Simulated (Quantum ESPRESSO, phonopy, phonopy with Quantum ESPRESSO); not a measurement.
# Calculated records

```cif
data_mgs
_symmetry_space_group_name_H-M 'Fm-3m'
_symmetry_Int_Tables_number 225
_cell_length_a 5.1793
_cell_length_b 5.1793
_cell_length_c 5.1793
_cell_angle_alpha 90.000
_cell_angle_beta 90.000
_cell_angle_gamma 90.000
_cell_volume 138.94
loop_
_atom_site_label
_atom_site_type_symbol
_atom_site_symmetry_multiplicity
_atom_site_Wyckoff_symbol
_atom_site_fract_x
_atom_site_fract_y
_atom_site_fract_z
_atom_site_occupancy
Mg1 Mg 4 a 0.00000 0.00000 0.00000 1
S1 S 4 b 0.50000 0.00000 0.00000 1
_calc_subject 'Grüneisen parameters and expansion of MgS (Fm-3m)'
_calc_method 'DFT PBEsol, scalar-relativistic, plane waves, GBRV ultrasoft pseudopotentials'
_calc_program 'Quantum ESPRESSO 7.5, phonopy with Quantum ESPRESSO 4.10.0 / 7.5 and phonopy 4.10.0'
_calc_settings_of_one_run 'cutoff 45 Ry, 6×6×6 k-mesh, fixed occupations, 2×2×2 supercell, supercell k mesh 3×3×3, displacement 0.02 Å'
_calc_volume_expansion_coefficient_at_300_k '48.89 1e-6/K'
_calc_isothermal_bulk_modulus_at_300_k '71.96 GPa'
_calc_c_p_at_300_k '23.22 J/mol-atom/K'
_calc_grueneisen_parameter_at_300_k '1.654'
_calc_mean_mode_grueneisen_parameter_at_300_k '1.59'
```

Measured cost of this study's runs, whether or not they are used above (PBEsol, MgS, cutoff 45 Ry), on shared hosts:

| program | run | atoms | k-mesh | supercell | hardware | runs | wall time |
| --- | --- | --- | --- | --- | --- | --- | --- |
| Quantum ESPRESSO's pw.x | SCF | 2 | 6×6×6 | – | 8 MPI ranks of Arm Neoverse V2 | 1 | 2.1 s |
| Quantum ESPRESSO's pw.x | cell relaxation | 2 | 8×8×8 | – | 8 MPI ranks of Arm Neoverse V2 | 1 | 8.2 s |
| Quantum ESPRESSO's pw.x | SCF | 2 | 8×8×8 | – | 8 MPI ranks of Arm Neoverse V2 | 6 | 2.5 to 3 s each |
| Quantum ESPRESSO's ph.x | phonons by linear response | 2 | 8×8×8 | – | 8 MPI ranks of Arm Neoverse V2 | 6 | 32 to 38 s each |
| Quantum ESPRESSO's pw.x | SCF | 16 in the unit cell | 3×3×3 | 2×2×2 | 4 MPI ranks of Arm Neoverse V2 | 7 | 65 to 77 s each |

Each time is that of one step. Some steps read the files of earlier runs, which need not all be listed here.

[Logs are printed without paths, hosts, clocks, repeated set-up lines and the standing remarks that a program may print on its own settings, such as how far it seeks lower states.]

[Hosts, paths, dates, database ids (printed as entryN), source tags and the programs' standing remarks are cut or masked in the printed files.]

[A step with changed settings may run another functional than the one named; its input shows which.]
